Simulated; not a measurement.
# Angle-resolved view of bilayer GeS

Wanted: the bands by layer, the work function or ionisation potential, and valence spectra of bilayer GeS.

Calculated with an electronic-structure code; DFT, PBEsol, plane-wave PAW, default files, scalar-relativistic, in the first sound run; inputs show where later runs differ.

Most raw output is cut from this account.

### Step 1. Starting point

It takes space group Pnma (No. 62, orthorhombic). The conventional cell has a = 10.481 Å, b = 3.646 Å, c = 4.299 Å, α = 90.00°, β = 90.00°, γ = 90.00°. Nearest to Ge lie 3 S at 2.44 to 2.45 Å. S has 3 Ge at 2.44 to 2.45 Å nearest. Farther neighbours and most contacts between anions are not listed.

### Step 2. The crystal that the slab is cut from

The crystal itself, as given and without relaxation, is the reference for what the surface changes.

Contents of input.yaml:

```yaml
crystal:
  lattice:
    - [10.481, 0.0, 0.0]
    - [0.0, 3.646, 0.0]
    - [0.0, 0.0, 4.299]
  atoms:
    - { symbol: Ge, position: [0.8779, 0.75, 0.8723] }
    - { symbol: Ge, position: [0.6221, 0.25, 0.3723] }
    - { symbol: Ge, position: [0.3779, 0.75, 0.6277] }
    - { symbol: Ge, position: [0.1221, 0.25, 0.1277] }
    - { symbol: S, position: [0.1505, 0.75, 0.4977] }
    - { symbol: S, position: [0.3495, 0.25, 0.9977] }
    - { symbol: S, position: [0.6505, 0.75, 0.0023] }
    - { symbol: S, position: [0.8495, 0.25, 0.5023] }
kpoints:
  mp_grid: { grid: [4, 8, 6] }
scf:
  occupations: { method: fermi_dirac, width: 0.02 }
  n_extra_bands: 12
hamiltonian:
  xc: pbesol
  pseudopotentials: { kind: paw }
output:
  forces: true
  stress: true
  efg: { contact_densities: true }
  dos:
    projected: true
    de: 0.05
    e_range: [-30, 12]
    nscf_kmesh: { grid: [4, 12, 10] }
```

Run with:

```bash
> dft run input.yaml --threads 4 --pin off --max-ram 10240MiB --backend cpu --events-out ev --progress --plain --runs-dir out
```

It took 20 s on 4 threads of Arm Neoverse V1, shared host; peak memory 0.82 GiB; 79 s of CPU time.

Numbers from this step:

| Property | Result |
| --- | --- |
| free energy | -20555.9819 eV |
| Fermi energy | 7.995 eV |
| symmetry operations | 8 |
| pressure | -0.9813 GPa |
| gap on the k-mesh | 1.054 eV |
| zero of energy | valence-band maximum |
| share of occupied states in no projected shell | 0.0036 of the occupied states in the window |

Maxima picked by a test of local sharpness, so broad peaks and shoulders can be missing; peaks within 0.45 eV of a curve's cut are left out. Valence peaks, by row:

```tsv
photon energy (eV)	binding energy (eV)	height (% of the maximum within 13 eV)	main shell	its share (%)
21.2	8.164	25.53	S 3p	88.13
21.2	3.614	85.54	S 3p	76.83
21.2	2.314	100	S 3p	83.2
21.2	1.114	74.83	S 3p	77.34
150	24.36	2535	Ge 3d	99.98
150	12.71	79.26	S 3s	80.27
150	8.164	55.6	S 3p	43.02
150	2.314	100	S 3p	88.4
150	1.114	78.05	S 3p	78.79
1487	24.36	819.4	Ge 3d	99.94
1487	12.71	100	S 3s	84.4
1487	8.164	65.97	Ge 4s	71.38
1487	3.664	42.87	S 3p	44.77
1487	2.264	46.59	S 3p	52.08
1487	1.064	52.26	Ge 4s	38.76
5950	24.36	106	Ge 3d	99.58
5950	12.76	100	S 3s	84.7
5950	8.164	92.13	Ge 4s	87.32
5950	3.714	25.2	Ge 4p	34.81
5950	1.014	48.36	Ge 4s	72.26
```

The spectra weight each projected shell by its atomic cross section (Dirac–Hartree–Slater) and angular factor, for linear light with the analyser at 30° from the polarisation. Broadening, on top of any smearing of the DOS itself: a Gaussian of 0.45 eV and a Lorentzian of 0.1 eV plus 0.05 times the binding energy (full widths), Fermi edge at 20 K. Curves are cut 10 eV under the photon energy, above any shell that the free atom's threshold puts out of reach, or at the lower edge of the window: 11.2 eV at 21.2 eV, 25.9 eV at 150 eV, 25.9 eV at 1486.7 eV and 25.9 eV at 5950 eV. Dipole terms alone, which is rough above 3 keV; no background, satellites or final-state effects.

How the area divides among the shells (%):

```tsv
shell	21.2 eV	150 eV	1486.7 eV	5950 eV
Ge 4s	0.0	1.2	7.3	36.0
Ge 4p	20.8	0.4	3.5	6.2
Ge 3d	0.0	89.2	75.2	27.8
S 3s	0.0	2.7	9.3	27.0
S 3p	79.2	6.5	4.7	3.0
```

### Step 3. Relaxing the atoms

System of this step: GeS. The cell holds 8 atoms: 4 Ge and 4 S. Cell: a = 3.646 Å, b = 4.299 Å, c = 22.922 Å, α = 90.0°, β = 90.0°, γ = 90.0°. It derives from GeS. How the cell was made: sheets cut from a layered crystal; 2 sheets. Regions: L1, 2 atoms (1 S and 1 Ge); L2, 2 atoms (1 Ge and 1 S); L3, 2 atoms (1 S and 1 Ge); rest, 2 atoms (1 S and 1 Ge). Vacuum lies along c.

Levels and vacuum steps follow bond lengths, so the atoms are relaxed first. A dispersion term is on, which sets the spacing of the sheets.

Contents of input.yaml:

```yaml
crystal:
  lattice:
    - [3.646, 0.0, 0.0]
    - [0.0, 4.299, 0.0]
    - [0.0, 0.0, 22.9215398]
  atoms:
    - { symbol: Ge, position: [0.75, 0.8723, 0.672796851] }
    - { symbol: S, position: [0.25, 0.5023, 0.659810795] }
    - { symbol: S, position: [0.75, 0.0023, 0.568816952] }
    - { symbol: Ge, position: [0.25, 0.3723, 0.555830896] }
    - { symbol: Ge, position: [0.75, 0.6277, 0.444169104] }
    - { symbol: S, position: [0.25, 0.9977, 0.431183048] }
    - { symbol: S, position: [0.75, 0.4977, 0.340189205] }
    - { symbol: Ge, position: [0.25, 0.1277, 0.327203149] }
kpoints:
  mp_grid: { grid: [6, 6, 1] }
scf:
  occupations: { method: fermi_dirac, width: 0.02 }
  n_extra_bands: 8
hamiltonian:
  xc: pbesol
  pseudopotentials: { kind: paw }
  dispersion: d3bj
output:
  forces: true
  write_potential: true
  volumetric_format: []
relax:
  f_tol: 0.03
  max_steps: 45
```

It took 18 s on 4 threads; peak memory 0.85 GiB.

Relaxation path:

```tsv
step	energy less that of the first step (eV)	largest force component (eV/Å)
1	0.0000	0.3120
2	-0.0263	0.1938
3	-0.0332	0.0529
4	-0.0347	0.0345
5	-0.0346	0.0442
6	-0.0352	0.0129
```

Relaxation step 5 was tried and not accepted.

Forces are held to the 4 operations that the run works with; a distortion that breaks them can't arise in this run.

The atoms that moved most (Å):

```tsv
atom	dx	dy	dz	length
Ge8	0.000	-0.042	0.169	0.174
Ge1	0.000	0.042	-0.169	0.174
S3	0.000	0.003	-0.122	0.122
S6	0.000	-0.003	0.122	0.122
S2	0.000	0.015	-0.113	0.114
S7	0.000	-0.015	0.113	0.114
Ge5	0.000	-0.020	0.093	0.096
Ge4	0.000	0.020	-0.093	0.096
```

The relaxed structure:

```cif
data_structure
_symmetry_space_group_name_H-M 'P 1'
_symmetry_Int_Tables_number 1
_cell_length_a 3.6460
_cell_length_b 4.2990
_cell_length_c 22.9215
_cell_angle_alpha 90.000
_cell_angle_beta 90.000
_cell_angle_gamma 90.000
_cell_volume 359.28
loop_
_atom_site_label
_atom_site_type_symbol
_atom_site_fract_x
_atom_site_fract_y
_atom_site_fract_z
_atom_site_occupancy
Ge1 Ge 0.75000 0.88199 0.66542 1
S2 S 0.25000 0.50577 0.65489 1
S3 S 0.75000 0.00291 0.56348 1
Ge4 Ge 0.25000 0.37690 0.55175 1
Ge5 Ge 0.75000 0.62310 0.44825 1
S6 S 0.25000 0.99709 0.43652 1
S7 S 0.75000 0.49423 0.34511 1
Ge8 Ge 0.25000 0.11801 0.33458 1
```

A gap read on the k-mesh alone can miss the band edges.

This step gave:

| Property | Result |
| --- | --- |
| free energy | -20557.4146 eV |
| Fermi energy | 1.364 eV |
| symmetry operations | 4 |
| gap on the k-mesh | 1.374 eV |
| ionisation potential, upper face | 4.968 eV |
| upper vacuum level less the lowest empty level (Kohn–Sham affinity) | 3.594 eV |
| ionisation potential, lower face | 4.968 eV |

The relaxation ends 4.4 meV an atom lower, with a largest force component of 0.013 eV/Å.

### Step 4. Layer-resolved bands, DOS and potential

This is the main run. States are solved along the surface zone's path and weighed by where they lie along the normal, since photoemission sees the top layers.

Contents of input.yaml:

```yaml
crystal:
  lattice:
    - [3.646, 0.0, 0.0]
    - [0.0, 4.299, 0.0]
    - [0.0, 0.0, 22.9215398]
  atoms:
    - { symbol: Ge, position: [0.75, 0.8819858709, 0.6654178794] }
    - { symbol: S, position: [0.25, 0.505774212, 0.6548905724] }
    - { symbol: S, position: [0.75, 0.0029122576, 0.5634821416] }
    - { symbol: Ge, position: [0.25, 0.3769045657, 0.5517523476] }
    - { symbol: Ge, position: [0.75, 0.6230954343, 0.4482476524] }
    - { symbol: S, position: [0.25, 0.9970877424, 0.4365178584] }
    - { symbol: S, position: [0.75, 0.494225788, 0.3451094276] }
    - { symbol: Ge, position: [0.25, 0.1180141291, 0.3345821206] }
kpoints:
  mp_grid: { grid: [8, 6, 1] }
scf:
  occupations: { method: fermi_dirac, width: 0.02 }
  n_extra_bands: 11
hamiltonian:
  xc: pbesol
  pseudopotentials: { kind: paw }
output:
  forces: true
  write_potential: true
  volumetric_format: []
  efg: { contact_densities: true }
  dos:
    projected: true
    de: 0.05
    e_range: [-30, 12]
    method: { smearing: { sigma: 0.12, scheme: gaussian } }
  eigenstates:
    kpoints:
      - [0.5, 0.0, 0.0]
      - [0.45833333, 0.0, 0.0]
      - [0.41666667, 0.0, 0.0]
      - [0.375, 0.0, 0.0]
      - [0.33333333, 0.0, 0.0]
      - [0.29166667, 0.0, 0.0]
      # [... 40 more points ...]
      - [0.5, 0.08333333, 0.0]
      - [0.5, 0.04166667, 0.0]
    e_range: [-8.0, 6.0]
    unfold:
      supercell_matrix: [[1, 0, 0], [0, 1, 0], [0, 0, 1]]
      layers:
        axis: 3
        edges: [0.160074, 0.442382, 0.442482, 0.557517, 0.557617, 0.839925]
```

The job ended after 17 s (4 threads; peak memory 1 GiB).

This step gave:

| Quantity | Value |
| --- | --- |
| free energy | -20555.6517 eV |
| Fermi energy | 1.386 eV |
| gap on the k-mesh | 1.412 eV |
| share of occupied states in no projected shell | 0.0039 of the occupied states in the window |
| ionisation potential, upper face | 4.967 eV |
| upper vacuum level less the lowest empty level (Kohn–Sham affinity) | 3.595 eV |
| ionisation potential, lower face | 4.967 eV |
| gap on the path | 1.372 eV |

A(k,E), total over k along the path and E. Zero: valence-band maximum.

Ten even steps from '_' (0.03 eV⁻¹) to '@' (4.96 eV⁻¹), each cell a mean:
```
++++==++**%%##**++****====**@@@@%%**##--==**%%##**@@**@@%%++
********++####++**%%%%##**++++**++++--==++++++**++------++**
##**##++----==********++**%%##**##**++::..______::====--++##
%%%%======::........::****++++**++::______________::++++**##
##**++==::::::----::::..::------..__________________..++##%%
........________________________________________________....
____________________________________________________________
______..::--------::....--==----::..________________________
__..::++==----------==**++==**##@@**::..______________..____
++****==--::....::====--::--==--::****++==--::--==++++**++++
%%**==--::--==++++****++====::......++====++**++==--==**##%%
========++**######**++**%%@@@@%%++==--==++++==++++++==--====
####**++==--::::....::++**%%@@@@==--++==..______....--****##
++++++++==------==++##@@@@**--==##==--====..____::++++******
####++++++**##########==....--==####==++==++::==**++**++####
++++++**##**++======..__..::--::--**--..++**@@##**++**%%**++
__..--::::--------....::::..______--**++==**++****####--..__
______::--::==++==--::..____________==++==++%%##**++..______
________..++**++++--..________________--++==----..__________
________--::____..----..____________________________________
______--::__________::::..__________________________________
____::::______________::::..________________________________
```
Columns: k along the path (Å⁻¹) from 0 to 3.18 (not evenly spaced); rows upwards: E (eV) from -6.99 to 3.70.

A(k,E), top over k along the path and E. Zero: valence-band maximum.

Ten even steps from '_' (0.01 eV⁻¹) to '@' (2.02 eV⁻¹), each cell a mean:
```
++++==++**##****++++++====**@@@@##++**--==**##****%%++%%%%++
++++++**++**##++**%%%%##++====++==++--==++++==++==------++++
****##++--::--++++++**++**##++++****==::..______::====--==**
####======::........::**++==++++++..______________::==++**##
##**==--::::::----::::..::--::::..__________________..++**##
......__________________________________________________....
____________________________________________________________
________..::::::::::....--==----::..________________________
__..::====----::::::==++++==**##@@**::______________________
++****==--::....::--==--::::----::++++====--::--====++++++++
**++==--::--==++++**++====--::......==----==++==------++****
========++**######**++++%%@@@@##++==::================----==
####++====--::::....::++**%%@@@@==::====..________..--****##
++==++++==------==++##@@%%++::--##==----==..____::++++++**++
##**++==++**##########--....--==**##======++::==++++++==**##
++++++******======--..____::::::--**==..==**@@##**==++##**++
__..::::::::----::......::..______::**++==**++++******--..__
______..::::--==--::::..____________--++==++##**++==..______
________..==++====--..________________::====--::..__________
________--::____..::::______________________________________
______::::__________::::..__________________________________
____::::______________::::..________________________________
```
Columns: k along the path (Å⁻¹) from 0 to 3.18 (not evenly spaced); rows upwards: E (eV) from -6.99 to 3.70.

A(k,E), middle over k along the path and E. Zero: valence-band maximum.

Ten even steps from '0' (0.01 eV⁻¹) to '9' (1.47 eV⁻¹), each cell a mean:
```
343355544553234564533576565864
544545534567655544234445422355
656434455554689756421000242246
664341111125544461000000024346
664421112211234410000000001566
011100000000000000000000000010
000000000000000000000000000000
000123333211332210000000000000
002543333345434474200000000000
245321112443223326554333455532
974222344554431111444565434689
333445555433556543234444554233
554432111113456632431000012445
444322112346753354333000133554
654334455563113454453313445456
444554333310123345115565544654
013223332112210003422445556310
000232464321000000443577651000
000016656310000000035533100000
000032001320000000000000000000
000320000122100000000000000000
002200000002110000000000000000
```
Columns: k along the path (Å⁻¹) from 0 to 3.18 (not evenly spaced); rows upwards: E (eV) from -6.99 to 3.70.

Peaks of A(k,E) at the labelled points: for each region the eleven nearest the zero at most, each over 6 % of that point's highest, and the highest may be left out; weight and spread sum the levels within three half widths or 0.3 eV, so near peaks share levels. Peaks of the spectral function, the first 40 of 111 rows:

```tsv
point	weight on	E (eV)	A (1/eV)	weight near the peak	rms spread of levels (eV)
X	total	-3.69	4.861	4	0.22
X	total	-3.25	5.052	4	0.22
X	total	-2.63	5.066	2	0
X	total	-2.15	5.004	2	0
X	total	-1.41	5.374	4	0.155
X	total	-1.11	5.261	4	0.155
X	total	1.79	6.704	4	0.088
X	total	2.39	5.176	2	0
X	total	2.87	4.938	2	0
X	total	3.65	4.527	2	0
X	top	-3.69	1.836	1.5	0.22
X	top	-3.25	1.886	1.5	0.22
X	top	-2.63	1.928	0.757	0
X	top	-2.15	2.051	0.838	0
X	top	-1.39	1.565	1.425	0.148
X	top	-1.11	2.256	1.425	0.148
X	top	1.81	2.554	1.521	0.088
X	top	2.39	1.842	0.7	0
X	top	2.87	1.869	0.761	0
X	top	3.65	1.782	0.79	0
X	middle	-3.69	1.187	0.997	0.22
X	middle	-3.25	1.276	0.997	0.22
X	middle	-2.63	1.208	0.484	0
X	middle	-2.15	0.899	0.322	0
X	middle	-1.41	2.26	1.148	0.101
X	middle	1.71	1.622	0.955	0.088
X	middle	2.39	1.488	0.598	0
X	middle	2.87	1.195	0.477	0
X	middle	3.65	0.958	0.418	0
Γ	total	-3.73	3.157	3	0.187
Γ	total	-3.33	4.534	4	0.237
Γ	total	-1.95	4.932	4	0.203
Γ	total	-1.55	4.817	4	0.203
Γ	total	-0.55	2.481	1	0
Γ	total	0.01	2.409	1	0
Γ	total	1.57	2.351	1	0
Γ	total	2.69	4.076	3	0.152
Γ	total	3.43	3.481	2	0.103
Γ	total	3.57	3.491	2	0.103
Γ	top	-3.73	1.271	1.198	0.191
```

The DOS has structure finer than the step of the table below, so its rows give means over 1 eV, whole bins alone (the curve runs from -26.2 to 4.18 eV). Peaks (eV: height): total -24.2: 147; S 3p -3.7: 4.63, -2.6: 4.92, -2.2: 5.01, -1.1: 3.38; Ge 4p -3.7: 2.08, -1.1: 1.66, 2.7: 4.62, 3.7: 5.72; Ge 4s -8.4: 2.42, -7.8: 3.44, -6.6: 0.782, -1.1: 1.21; S 3s -14.0: 1.66, -13.6: 1.92, -12.4: 5.92.

DOS against E, zero at the valence-band maximum; means over each step; values in states/eV/cell:

```tsv
E (eV)	total	S 3p	Ge 4p	Ge 4s	S 3s	Ge 3d
-25	0.613	2.7e-4	4.8e-5	5.2e-6	2.2e-4	0.613
-24	39.4	0.0151	0.00272	2.8e-4	0.0101	39.4
-23	0	0	0	0	0	0
-22	0	0	0	0	0	0
-21	0	0	0	0	0	0
-20	0	0	0	0	0	0
-19	0	0	0	0	0	0
-18	0	0	0	0	0	0
-17	0	0	0	0	0	0
-16	0	0	0	0	0	0
-15	0.0950	0.00153	0.00877	0.0271	0.0575	0
-14	1.95	0.0580	0.345	0.370	1.17	9.6e-4
-13	4.06	0.0869	0.668	0.359	2.93	0.00615
-12	1.89	0.0158	0.260	0.0720	1.54	0.00378
-11	0	0	0	0	0	0
-10	0	0	0	0	0	0
-9	1.09	0.334	0.0642	0.632	0.0601	3.1e-4
-8	4.11	1.28	0.198	2.33	0.279	0.00111
-7	1.74	0.553	0.105	0.815	0.260	7.4e-4
-6	0.821	0.246	0.0648	0.347	0.160	3.0e-4
-5	2.65	1.42	0.848	0.252	0.116	0.00123
-4	4.91	3.09	1.48	0.199	0.0880	0.00316
-3	5.13	3.49	1.28	0.189	0.102	0.00338
-2	5.00	3.52	1.05	0.311	0.0581	0.00306
-1	4.93	2.63	1.24	0.928	0.0686	0.00129
0	1.61	0.931	0.269	0.366	0.0138	4.6e-4
1	0.120	0.0203	0.0731	0.00700	0.0133	0
2	3.87	0.679	2.41	0.216	0.312	6.0e-4
3	5.82	1.24	3.49	0.181	0.289	8.2e-4
```

Simulated valence spectra by photon energy, shown to 13 eV, since a deeper line would dwarf them at some energies; the 100 % can be that line's tail at the edge; this run's widths, added to any smearing of the DOS itself: Gaussian 0.2 eV, Lorentzian 0.05 eV plus 0.05 an eV of depth. Intensity against binding energy, zero at the valence-band maximum; values in % of the maximum within 13 eV:

```tsv
binding energy (eV)	21.2 eV	150 eV	1486.7 eV	2984.3 eV	5950 eV
-1.0	1.08	2.92	1.41	0.993	0.871
-0.5	1.84	3.80	1.97	1.50	1.39
0.0	19.2	23.4	14.9	13.8	14.9
0.5	66.6	72.3	49.7	46.2	48.8
1.0	76.6	79.6	57.2	52.9	54.8
1.5	61.0	62.2	39.6	34.3	33.6
2.0	87.7	88.5	41.2	29.8	24.4
2.5	95.6	95.0	44.1	31.0	24.1
3.0	81.0	79.8	39.9	29.1	23.4
3.5	81.6	78.2	40.6	29.8	23.7
4.0	75.7	71.7	38.7	28.6	22.9
4.5	58.1	56.3	33.2	26.0	22.2
5.0	39.0	40.4	27.4	23.1	21.4
5.5	15.0	21.5	17.7	16.9	17.8
6.0	9.01	19.2	18.7	19.5	22.1
6.5	10.7	24.9	25.9	27.9	32.2
7.0	12.1	28.2	30.3	33.2	39.0
7.5	22.2	49.0	55.8	62.9	75.6
8.0	24.7	53.6	62.9	72.1	87.9
8.5	18.1	40.3	47.8	54.8	66.9
9.0	7.13	19.2	20.2	22.1	26.3
9.5	2.31	10.7	8.80	8.63	9.59
10.0	1.24	9.57	7.11	6.45	6.70
10.5	0.822	10.2	7.63	6.76	6.72
11.0	0.602	12.3	10.1	9.08	8.90
11.5	-	17.9	17.3	16.3	16.0
12.0	-	39.0	45.4	44.6	44.2
12.5	-	77.5	97.5	97.4	97.3
```

Maxima picked by a test of local sharpness, so broad peaks and shoulders can be missing; peaks within 0.45 eV of a curve's cut are left out. Valence peaks, by row:

```tsv
photon energy (eV)	binding energy (eV)	height (% of the maximum within 13 eV)	main shell	its share (%)
21.2	7.844	26.46	S 3p	89.69
21.2	3.694	88.38	S 3p	76.32
21.2	2.644	98.49	S 3p	81.91
21.2	2.194	100	S 3p	84.31
21.2	1.094	79.33	S 3p	74.78
21.2	0.5943	68.98	S 3p	78.28
150	24.24	2645	Ge 3d	99.98
150	12.59	79.16	S 3s	81.3
150	7.794	57.75	S 3p	43.73
150	3.694	84.2	S 3p	85.28
150	2.644	97.2	S 3p	88.08
150	2.194	100	S 3p	89.58
150	1.094	82.16	S 3p	77.18
150	0.5443	74.04	S 3p	77.88
1487	24.24	852.7	Ge 3d	99.95
1487	12.59	100	S 3s	85.03
1487	7.844	67.26	Ge 4s	70.93
1487	3.744	44.31	S 3p	44.72
1487	2.644	45.59	S 3p	52.28
1487	2.194	44.67	S 3p	55.71
1487	1.094	58.27	Ge 4s	40.3
2984	24.24	317.9	Ge 3d	99.86
2984	12.59	100	S 3s	86.11
2984	7.844	76.94	Ge 4s	80.67
2984	4.744	26.59	Ge 4p	33.55
2984	3.744	32.62	Ge 4p	38.44
2984	2.644	32.06	S 3p	35.86
2984	2.194	31.01	S 3p	38.7
2984	1.044	53.66	Ge 4s	57.51
5950	24.24	110.4	Ge 3d	99.61
5950	12.59	100	S 3s	85.67
5950	7.844	93.61	Ge 4s	86.91
5950	4.794	23.57	Ge 4s	45.34
5950	4.294	23.19	Ge 4s	38.61
5950	3.744	26.07	Ge 4p	35.39
5950	2.694	24.8	Ge 4s	32.1
5950	1.044	55.54	Ge 4s	72.87
5950	0.5443	49.52	Ge 4s	75.99
```

(Part 1 of 2 ends here.)

[Logs are printed without paths, hosts, clocks, repeated set-up lines and the standing remarks that a program may print on its own settings, such as how far it seeks lower states.]

[Hosts, paths, dates, database ids (printed as entryN), source tags and the programs' standing remarks are cut or masked in the printed files.]

[Maps of the electrostatic potential energy from the program leave out the sawtooth potential of an applied field or a dipole correction, so their vacuum need not be flat; work functions include it.]
